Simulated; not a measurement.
# H_i (bond centre, by S) in CdS (F-43m), charge +1

Aim: the structure, spin and electronic states of H_i (bond centre, by S) in CdS (F-43m) with charge +1. The model is a cell of 54 host atoms with 1 H put in.

Program: an electronic-structure code. Level of theory: plane-wave PAW DFT, r2SCAN; relaxation and single points of a defect supercell at fixed charge in a uniform background. Results are calculated unless marked as measured.

### Step 1. The structure

The cell holds 55 atoms: 27 Cd, 27 S and 1 H. Its edges and angles: a = 12.471 Å, b = 12.471 Å, c = 12.471 Å, α = 60.0°, β = 60.0°, γ = 60.0°. It derives from CdS (space group F-43m). Nearest the centre at fractional (0.292, 0.625, 0.625): H55 at 0.00 Å, Cd35 at 1.27 Å, S10 at 1.27 Å, S28 at 3.20 Å, S16 at 3.20 Å, S12 at 3.20 Å, Cd29 at 3.20 Å, Cd33 at 3.20 Å. The cell carries charge +1.

As a file:

```xyz
55
Lattice="0.0000 8.8180 8.8180 8.8180 0.0000 8.8180 8.8180 8.8180 0.0000" Properties=species:S:1:pos:R:3 pbc="T T T"
Cd    0.0000    0.0000    0.0000
S     4.4090    4.4090    4.4090
Cd    2.9393    2.9393    0.0000
S     7.3484    7.3484    4.4090
Cd    5.8787    5.8787    0.0000
S    10.2877   10.2877    4.4090
Cd    2.9393    0.0000    2.9393
S     7.3484    4.4090    7.3484
Cd    5.8787    2.9393    2.9393
S    10.2877    7.3484    7.3484
Cd    8.8180    5.8787    2.9393
S    13.2270   10.2877    7.3484
Cd    5.8787    0.0000    5.8787
S    10.2877    4.4090   10.2877
Cd    8.8180    2.9393    5.8787
S    13.2270    7.3484   10.2877
Cd   11.7574    5.8787    5.8787
S    16.1664   10.2877   10.2877
Cd    0.0000    2.9393    2.9393
S     4.4090    7.3484    7.3484
Cd    2.9393    5.8787    2.9393
S     7.3484   10.2877    7.3484
Cd    5.8787    8.8180    2.9393
S    10.2877   13.2270    7.3484
Cd    2.9393    2.9393    5.8787
S     7.3484    7.3484   10.2877
Cd    5.8787    5.8787    5.8787
S    10.2877   10.2877   10.2877
Cd    8.8180    8.8180    5.8787
S    13.2270   13.2270   10.2877
Cd    5.8787    2.9393    8.8180
S    10.2877    7.3484   13.2270
Cd    8.8180    5.8787    8.8180
S    13.2270   10.2877   13.2270
Cd   11.7574    8.8180    8.8180
S    16.1664   13.2270   13.2270
Cd    0.0000    5.8787    5.8787
S     4.4090   10.2877   10.2877
Cd    2.9393    8.8180    5.8787
S     7.3484   13.2270   10.2877
Cd    5.8787   11.7574    5.8787
S    10.2877   16.1664   10.2877
Cd    2.9393    5.8787    8.8180
S     7.3484   10.2877   13.2270
Cd    5.8787    8.8180    8.8180
S    10.2877   13.2270   13.2270
Cd    8.8180   11.7574    8.8180
S    13.2270   16.1664   13.2270
Cd    5.8787    5.8787   11.7574
S    10.2877   10.2877   16.1664
Cd    8.8180    8.8180   11.7574
S    13.2270   13.2270   16.1664
Cd   11.7574   11.7574   11.7574
S    16.1664   16.1664   16.1664
H    11.0225    8.0832    8.0832
```

The host's dielectric constants go in as inputs: 6.49 for the electrons alone, 10.34 with the ions, computed on the host (DFPT, PBEsol, on the r2SCAN cell), and a cell off the functional's own equilibrium shifts the ionic part.

The cell's shortest repeat is 12.5 Å.

### Step 2. Relaxation, r2SCAN

Random displacements of about 0.05 Å break the site symmetry at the start, so that the relaxation can reach a distorted minimum if there is one. Forces are taken at one point at (¼, ¼, ¼). The cell holds 1 electron fewer than the neutral one, with a uniform background that keeps it neutral on the whole.

The input, qp1.relax/input.yaml:

```yaml
crystal:
  lattice:
    - [0.0, 2.93934313, 2.93934313]
    - [2.93934313, 0.0, 2.93934313]
    - [2.93934313, 2.93934313, 0.0]
  atoms:
    - { symbol: Cd, position: [0.0, 0.0, 0.0] }
    - { symbol: S, position: [0.75, 0.75, 0.75] }
  supercell: [3, 3, 3]
  defects: [{ interstitial: { symbol: H, position: [0.291667, 0.625, 0.625] } }]
total_charge: 1
basis:
  ecutwfc: 500
  xc_grid: 2
hamiltonian:
  xc: r2scan
  pseudopotentials: { kind: paw, paw: { folder: soft_1 } }
kpoints:
  mp_grid: { grid: [1, 1, 1], shift: [0.25, 0.25, 0.25] }
scf:
  occupations: { method: fixed }
  max_iter: 60
output:
  forces: true
  charged_corrections: { epsilon: 6.49, static_epsilon: 10.34 }
relax:
  f_tol: 0.02
  max_steps: 80
  random_displacement: { amplitude: 0.05, seed: 8545 }
checkpoint:
  write: "../qp1.relax.run"
  compress: false
  write_wavefunctions: true
  write_every: 100000
```

Command:

```console
dft run input.yaml --threads 4 --pin off --max-ram 15073MiB --backend cpu --events-out ev --progress --plain --runs-dir out
```

Numbers of over 12 decimals in the logs are rounded to 6 here.

Output:

```text
[... repeated set-up lines and file paths are left out, and long positions are rounded to six places ...]
Engine: dft, aarch64-unknown-linux-gnu
Pseudopotentials: kind: paw
Pseudopotential: Cd, paw, valence charge 20, recommended cutoff 500 eV (meta_gga), soft_1/Cd.paw
Pseudopotential: S, paw, valence charge 6, recommended cutoff 500 eV (meta_gga), soft_1/S.paw
Pseudopotential: H, paw, valence charge 1, recommended cutoff 500 eV (meta_gga), soft_1/H.paw
Functional definition: r2SCAN
  parameter k0 = 0.174
  parameter k1 = 0.065
  parameter a1 = 4.9479
  exchange = r2scan_x(k0 = k0, k1 = k1, a1 = a1)
  correlation = r2scan_c
Crystal: 55 atoms, lattice volume = 1371.338 Å³
Basis set: ecut = 500 eV, 34717 PW (Γ), exchange–correlation on 192×192×192 points (8 copies of the dense FFT grid, shifted against one another)
Bands: 422, of which v1, the nominal top of the filled ones, is band 351 counted from 1 (350 counted from 0)
Symmetry: 1 space group operations
k-points: 1
Non-local potential: Cd, projectors of the file, l = 0: 3, l = 1: 2, l = 2: 2, l = 3: 1
Non-local potential: S, projectors of the file, l = 0: 2, l = 1: 2, l = 2: 1
Non-local potential: H, projectors of the file, l = 0: 2, l = 1: 1
PAW form: soft (Blöchl's): semilocal exchange-correlation on the pseudo side does not see the compensation charge
PAW frozen core: Cd, regenerated for the run's functional (the file was generated under x = pbe(κ = 0.804, μ = 0.219515), c = pbe(β = 0.066725))
PAW frozen core: S, regenerated for the run's functional (the file was generated under x = pbe(κ = 0.804, μ = 0.219515), c = pbe(β = 0.066725))
PAW one-centre angular grid: Cd, 590 points (default); XC on 160 Gauss nodes
PAW one-centre angular grid: S, 302 points (default); XC on 160 Gauss nodes
PAW one-centre angular grid: H, 302 points (default); XC on 160 Gauss nodes
Initial density: superposition of atomic densities (chi_scale 0.1, normalization cell, long waves kept (reshape's long-wave potential 0.02 eV rms))
Initial wavefunctions: pseudopotential atomic-orbital guess
Functional: x = r2scan, c = r2scan; τ floored in thin density (d = 2e-4 eV/Å³)
iter 1 solved again at ethr=2.26e-3 eV; its pass at ethr=3.10e-3 eV (dr2=1.59e1 eV) is discarded
SCF iter   1: F=—  HF=-247761.341596 eV  |F-HF|=—  |Δ(HF+E_count)|=         —  Δρ=3.63e-2  dr2=1.59e1  dr2_τ=4.86e-1  ethr=2.26e-3  ⟨swp⟩=1.0  Hψ=1846  notcnv=0  defer=62
preconditioner: auto → Resta (q_TF=auto, 2.440 Å⁻¹)  ε∞=4.2  [insulator: Δε(μ)=2.092 eV  Ē_g=12.444 eV  n_scr=330 (ndim 8)  ℏωp=22.1 eV  f_vac=0.078  ε∞_Penn≈4.2]
SCF iter   2: F=—  HF=-247759.392150 eV  |F-HF|=—  |Δ(HF+E_count)|=    1.95e0  Δρ=1.70e-2  dr2=3.59e0  dr2_τ=3.08e-1  ethr=2.26e-3  ⟨swp⟩=3.0  Hψ=575  notcnv=0  defer=69
SCF iter   3: F=—  HF=-247759.870746 eV  |F-HF|=—  |Δ(HF+E_count)|=   4.79e-1  Δρ=5.68e-3  dr2=4.58e-1  dr2_τ=7.93e-3  ethr=5.11e-4  ⟨swp⟩=3.0  Hψ=503  notcnv=0  defer=69
SCF iter   4: F=—  HF=-247759.911099 eV  |F-HF|=—  |Δ(HF+E_count)|=   4.04e-2  Δρ=1.21e-3  dr2=2.15e-2  dr2_τ=9.43e-4  ethr=6.52e-5  ⟨swp⟩=3.0  Hψ=606  notcnv=0  defer=69
SCF iter   5: F=—  HF=-247759.919069 eV  |F-HF|=—  |Δ(HF+E_count)|=   7.97e-3  Δρ=3.19e-4  dr2=1.79e-3  dr2_τ=1.05e-4  ethr=3.07e-6  ⟨swp⟩=3.0  Hψ=606  notcnv=0  defer=69
SCF iter   6: F=—  HF=-247759.919106 eV  |F-HF|=—  |Δ(HF+E_count)|=   3.70e-5  Δρ=7.90e-5  dr2=9.82e-5  dr2_τ=6.69e-6  ethr=2.54e-7  ⟨swp⟩=2.0  Hψ=744  notcnv=0  defer=69
SCF iter   7: F=—  HF=-247759.919146 eV  |F-HF|=—  |Δ(HF+E_count)|=   4.03e-5  Δρ=3.67e-5  dr2=1.45e-5  dr2_τ=8.10e-7  ethr=1.42e-9  ⟨swp⟩=5.0  Hψ=1509  notcnv=0
SCF iter   8: F=-247759.919145 eV  HF=-247759.919145 eV  |F-HF|=2.92e-8  |Δ(HF+E_count)|=   1.69e-6  Δρ=1.06e-5  dr2=1.50e-6  dr2_τ=7.70e-8  ethr=1.42e-9  ⟨swp⟩=5.0  Hψ=1371  notcnv=0
SCF 1 converged in 8 iterations: F = -247759.919145 eV  dr2 = 1.50e-6
  greatest PAW one-centre occupation: 1.002 electrons in one spin orbital (limit 2), on the Cd atom at site 34 (counted from 0), in its partial waves of l = 0
relax step   1: F+E_penalty+E_count = -247759.91914457 eV  Δ(F+E_penalty+E_count) = +0.000e0 eV  max|allowed force component| = 7.562e0 eV/Å  Δτ_max = 0.0000 Å  (8 SCF iters, dr2 threshold 1.00e-5 eV, accepted)
[... the SCF cycles and remarks between the steps are left out from here to the last step ...]
relax step   2: F+E_penalty+E_count = -247762.74459155 eV  Δ(F+E_penalty+E_count) = -2.825e0 eV  max|allowed force component| = 2.888e0 eV/Å  Δτ_max = 0.1942 Å  (6 SCF iters, dr2 threshold 1.00e-4 eV, accepted)
relax step   3: F+E_penalty+E_count = -247763.33809327 eV  Δ(F+E_penalty+E_count) = -5.935e-1 eV  max|allowed force component| = 1.833e0 eV/Å  Δτ_max = 0.2000 Å  (6 SCF iters, dr2 threshold 1.00e-4 eV, accepted)
relax step   4: F+E_penalty+E_count = -247763.69826373 eV  Δ(F+E_penalty+E_count) = -3.602e-1 eV  max|allowed force component| = 1.212e0 eV/Å  Δτ_max = 0.1950 Å  (5 SCF iters, dr2 threshold 1.00e-4 eV, accepted)
relax step   5: F+E_penalty+E_count = -247763.89140348 eV  Δ(F+E_penalty+E_count) = -1.931e-1 eV  max|allowed force component| = 2.461e-1 eV/Å  Δτ_max = 0.2000 Å  (5 SCF iters, dr2 threshold 1.00e-4 eV, accepted)
relax step   6: F+E_penalty+E_count = -247763.89518412 eV  Δ(F+E_penalty+E_count) = -3.781e-3 eV  max|allowed force component| = 3.080e-1 eV/Å  Δτ_max = 0.2000 Å  (7 SCF iters, dr2 threshold 3.78e-6 eV, accepted)
relax step   7: F+E_penalty+E_count = -247763.94722017 eV  Δ(F+E_penalty+E_count) = -5.204e-2 eV  max|allowed force component| = 6.031e-2 eV/Å  Δτ_max = 0.1105 Å  (7 SCF iters, dr2 threshold 5.93e-6 eV, accepted)
relax step   8: F+E_penalty+E_count = -247763.95042034 eV  Δ(F+E_penalty+E_count) = -3.200e-3 eV  max|allowed force component| = 1.482e-2 eV/Å  Δτ_max = 0.0343 Å  (7 SCF iters, accepted)
SCF iter   1: F=—  HF=-247763.935799 eV  |F-HF|=—  |Δ(HF+E_count)|=         —  Δρ=4.43e-4  dr2=1.57e-3  dr2_τ=2.68e-2  ethr=3.06e-6  ⟨swp⟩=5.0  Hψ=1231  notcnv=0  defer=69
SCF iter   2: F=—  HF=-247763.951316 eV  |F-HF|=—  |Δ(HF+E_count)|=   1.55e-2  Δρ=2.22e-4  dr2=2.75e-4  dr2_τ=2.95e-5  ethr=2.23e-7  ⟨swp⟩=3.0  Hψ=1039  notcnv=0  defer=69
SCF iter   3: F=—  HF=-247763.951434 eV  |F-HF|=—  |Δ(HF+E_count)|=   1.18e-4  Δρ=1.05e-4  dr2=6.92e-5  dr2_τ=5.29e-6  ethr=3.92e-8  ⟨swp⟩=2.0  Hψ=672  notcnv=0  defer=65
SCF iter   4: F=—  HF=-247763.950765 eV  |F-HF|=—  |Δ(HF+E_count)|=   6.69e-4  Δρ=1.08e-5  dr2=2.32e-6  dr2_τ=1.39e-7  ethr=9.86e-9  ⟨swp⟩=3.0  Hψ=703  notcnv=0  defer=62
SCF iter   5: F=—  HF=-247763.950766 eV  |F-HF|=—  |Δ(HF+E_count)|=   8.92e-7  Δρ=4.34e-6  dr2=4.07e-7  dr2_τ=6.48e-9  ethr=3.31e-10  ⟨swp⟩=3.0  Hψ=712  notcnv=0  defer=62
SCF iter   6: F=-247763.950766 eV  HF=-247763.950766 eV  |F-HF|=4.28e-8  |Δ(HF+E_count)|=   1.21e-7  Δρ=2.16e-6  dr2=6.55e-8  dr2_τ=3.16e-9  ethr=1.42e-11  ⟨swp⟩=5.0  Hψ=1556  notcnv=0
SCF 9 converged in 6 iterations: F = -247763.950766 eV  dr2 = 6.55e-8
relax step   9: F+E_penalty+E_count = -247763.95076595 eV  Δ(F+E_penalty+E_count) = -3.456e-4 eV  max|allowed force component| = 1.463e-2 eV/Å  Δτ_max = 0.0269 Å  (6 SCF iters, accepted)
NSCF: frozen V_eff on 1 k-points
the band table was solved once a step of the walk had ended and its energy, with any forces and stress, was formed, with the checks that follow a solve (1730 applications of the Hamiltonian). They found nothing against the state; [...]
iter 1 solved again at ethr=9.49e-12 eV; its pass at ethr=3.10e-3 eV (dr2=6.66e-8 eV) is discarded
SCF iter   1: F=—  HF=-247763.950766 eV  |F-HF|=—  |Δ(HF+E_count)|=         —  Δρ=2.16e-6  dr2=6.55e-8  dr2_τ=3.16e-9  ethr=9.49e-12  ⟨swp⟩=1.0  Hψ=1173  notcnv=0
SCF iter   2: F=-247763.950766 eV  HF=-247763.950766 eV  |F-HF|=8.44e-10  |Δ(HF+E_count)|=   1.53e-8  Δρ=6.43e-7  dr2=1.32e-8  dr2_τ=4.77e-10  ethr=9.34e-12  ⟨swp⟩=4.0  Hψ=1264  notcnv=0
SCF 10 converged in 2 iterations: F = -247763.950766 eV  dr2 = 1.32e-8
NSCF: frozen V_eff on 1 k-points
the band table was solved once a step of the walk had ended and its energy, with any forces and stress, was formed, with the checks that follow a solve (1197 applications of the Hamiltonian). They found nothing against the state; [...]
SCF converged after 2 iterations
Free energy (F): -247763.950766 eV
Harris-Foulkes:  -247763.950766 eV  (|F-HF|=8.44e-10)
Internal energy: -247763.950766 eV  (E = F + TS)
E sigma→0 (E₀):  -247763.950766 eV
Fermi energy:    6.315083 eV
--- Per-component energies (eV) ---
  E_band       = -14590.961992
  E_kinetic    = 14746.904860
  E_local      = -110497.991653  (includes V_loc(G=0)·N_el)
  E_nonlocal   = 4206.731863
  E_hartree    = 50303.858743
  E_xc         = -6278.205593
  E_vxc        = -8251.906825  (∫ρ·V_xc dr)
  E_paw        = -127950.811327  (= ΣΔE_a)
  E_vpaw       = -15917.521583  (= ΣTr[D̂ρ^β])
  E_aug_tail   = 0.000274  (compensation charges beyond the density's cutoff)
  E_vtau       = 515.102192  (kinetic-family band-sum trace: ∫τ·v_τ [+ j·A + Jᵃ·Aᵃ] dr)
  E_ewald      = -72276.225584
  E_core_change = -18.212349  (= ΣΔE_core)
  E_smearing   = -0.000000  (= −TS)
  E_closure    = 0.000000  (closes the sum)
  E_deformation_potential = 12.505988  (in the stress; not in F)
  Σ components = -247763.950766   (vs F -247763.950766, Δ=0.00e0)
--- Forces (eV/Å), atoms counted from 1 ---
  atom   1  Cd    -0.00067184    -0.00048794    -0.00001877
  atom   2  S     -0.00180092    -0.00045338    -0.00097789
  [... 7 atoms left out ...]
  atom  10  S     -0.01461568    -0.00989916    -0.00022616
  [... 1 atom left out ...]
  atom  12  S      0.00015560     0.00017205     0.00569631
  [... 3 atoms left out ...]
  atom  16  S     -0.00005618     0.00345359     0.00251832
  atom  17  Cd     0.00088893     0.00172947     0.00294116
  [... 10 atoms left out ...]
  atom  28  S      0.00294917    -0.00162316     0.00082344
  atom  29  Cd     0.00114789    -0.00134030     0.00221000
  [... 3 atoms left out ...]
  atom  33  Cd    -0.00113838    -0.00109858    -0.00548931
  [... 1 atom left out ...]
  atom  35  Cd     0.00725453     0.00477948    -0.00756460
  [... 15 atoms left out ...]
  atom  51  Cd    -0.00075770     0.00046972     0.00205073
  [... 3 atoms left out ...]
  atom  55  H      0.00547777     0.00438583     0.00249802
  max |Σ_I F_I| component: 1.53e-3 eV/Å
--- Charged-cell corrections in eV (Makov–Payne, q = +1.000 e, ε = 10.340) ---
  F (periodic)     = -247763.950766  (uncorrected; the corrections below are reported, never added to it)
  E_corr1          = +0.181020  (monopole, q²α_M/2εL)
  F Makov-Payne    = -247763.769746  (F + E_corr1; no measured alignment; for a localised charge, not one spread in a band: unchecked)
  no potential alignment in this run, which stands beside a crystal: run the host's input off dft write-host-input, and read the two finished runs by dft place-levels (neither reads a slab, a wire or a sheet, whose cell leaves a vacuum)
--- Band table (eV) ---
  k-point 0: bands = ["-98.3096", "-97.8053", "-97.8026", "-97.8020", [... 414 left out ...] "14.0007", "14.0024", "14.0283", "14.0762"]
--- Relaxed structure (9 steps of the walk, 9 accepted, 0 SCFs on fresh bases) ---
  F+E_penalty+E_count = -247763.95076595 eV   max|allowed force component| = 1.463e-2 eV/Å
  atoms:
    - { symbol: Cd, position: [0.000520, 0.000975, 0.000355] }
    - { symbol: S, position: [0.249793, 0.250796, 0.249398] }
    [... 7 atoms left out ...]
    - { symbol: S, position: [0.236866, 0.570681, 0.570925] }
    [... 1 atom left out ...]
    - { symbol: S, position: [0.248652, 0.582139, 0.921326] }
    [... 3 atoms left out ...]
    - { symbol: S, position: [0.248210, 0.922992, 0.580885] }
    - { symbol: Cd, position: [-0.019232, 0.672803, 0.672545] }
    [... 10 atoms left out ...]
    - { symbol: S, position: [0.589797, 0.581486, 0.580732] }
    - { symbol: Cd, position: [0.339333, 0.314586, 0.672676] }
    [... 3 atoms left out ...]
    - { symbol: Cd, position: [0.339719, 0.673335, 0.314900] }
    [... 1 atom left out ...]
    - { symbol: Cd, position: [0.358890, 0.691989, 0.689979] }
    [... 15 atoms left out ...]
    - { symbol: Cd, position: [0.668168, 0.670289, 0.328578] }
    [... 3 atoms left out ...]
    - { symbol: H, position: [0.279472, 0.614036, 0.616771] }
```

Run time: 6.1 min. Hardware: 4 threads of Arm Neoverse V2, shared host; peak memory 4.5 GiB; 24 min of CPU time.

Relaxation path:

```csv
step,energy less that of the first step (eV),largest force component (eV/Å)
1,0.0000,7.5621
2,-2.8254,2.8884
3,-3.4189,1.8326
4,-3.7791,1.2116
5,-3.9723,0.2461
6,-3.9760,0.3080
7,-4.0281,0.0603
8,-4.0313,0.0148
9,-4.0316,0.0146
```

The atoms that moved most (Å, from the sites as typed, ahead of the random displacement, the mean shift of all atoms taken out):

```csv
atom,dx,dy,dz,length
Cd35,0.428,0.432,0.444,0.753
S10,-0.222,-0.225,-0.232,0.392
H55,-0.170,-0.179,-0.209,0.324
Cd17,0.105,-0.117,-0.120,0.198
Cd29,-0.113,0.107,-0.117,0.195
Cd33,-0.105,-0.106,0.110,0.185
S28,-0.040,0.035,0.036,0.064
S16,0.033,-0.037,0.035,0.061
```

The largest force component ends at 0.0146 eV/Å, within the tolerance of 0.02 eV/Å. The energy fell by 4.03 eV, counted from the randomly displaced start.

Neighbours of H55 at the end:

```csv
atom,distance (Å)
S10,1.342
Cd35,2.348
Cd17,3.176
Cd29,3.181
Cd33,3.198
S12,3.452
S16,3.485
S28,3.495
```

(Part 1 of 2 ends here.)

[Logs are printed without paths, hosts, clocks, repeated set-up lines and the standing remarks that a program may print on its own settings, such as how far it seeks lower states.]

[Hosts, paths, dates, database ids (printed as entryN), source tags and the programs' standing remarks are cut or masked in the printed files.]

[A defect's name tells the site on which it was built; relaxed atoms can leave that site.]

[For some hosts the program warned that the k-mesh of the response run may be too coarse for force constants and the static dielectric constant; such warnings are not shown here.]
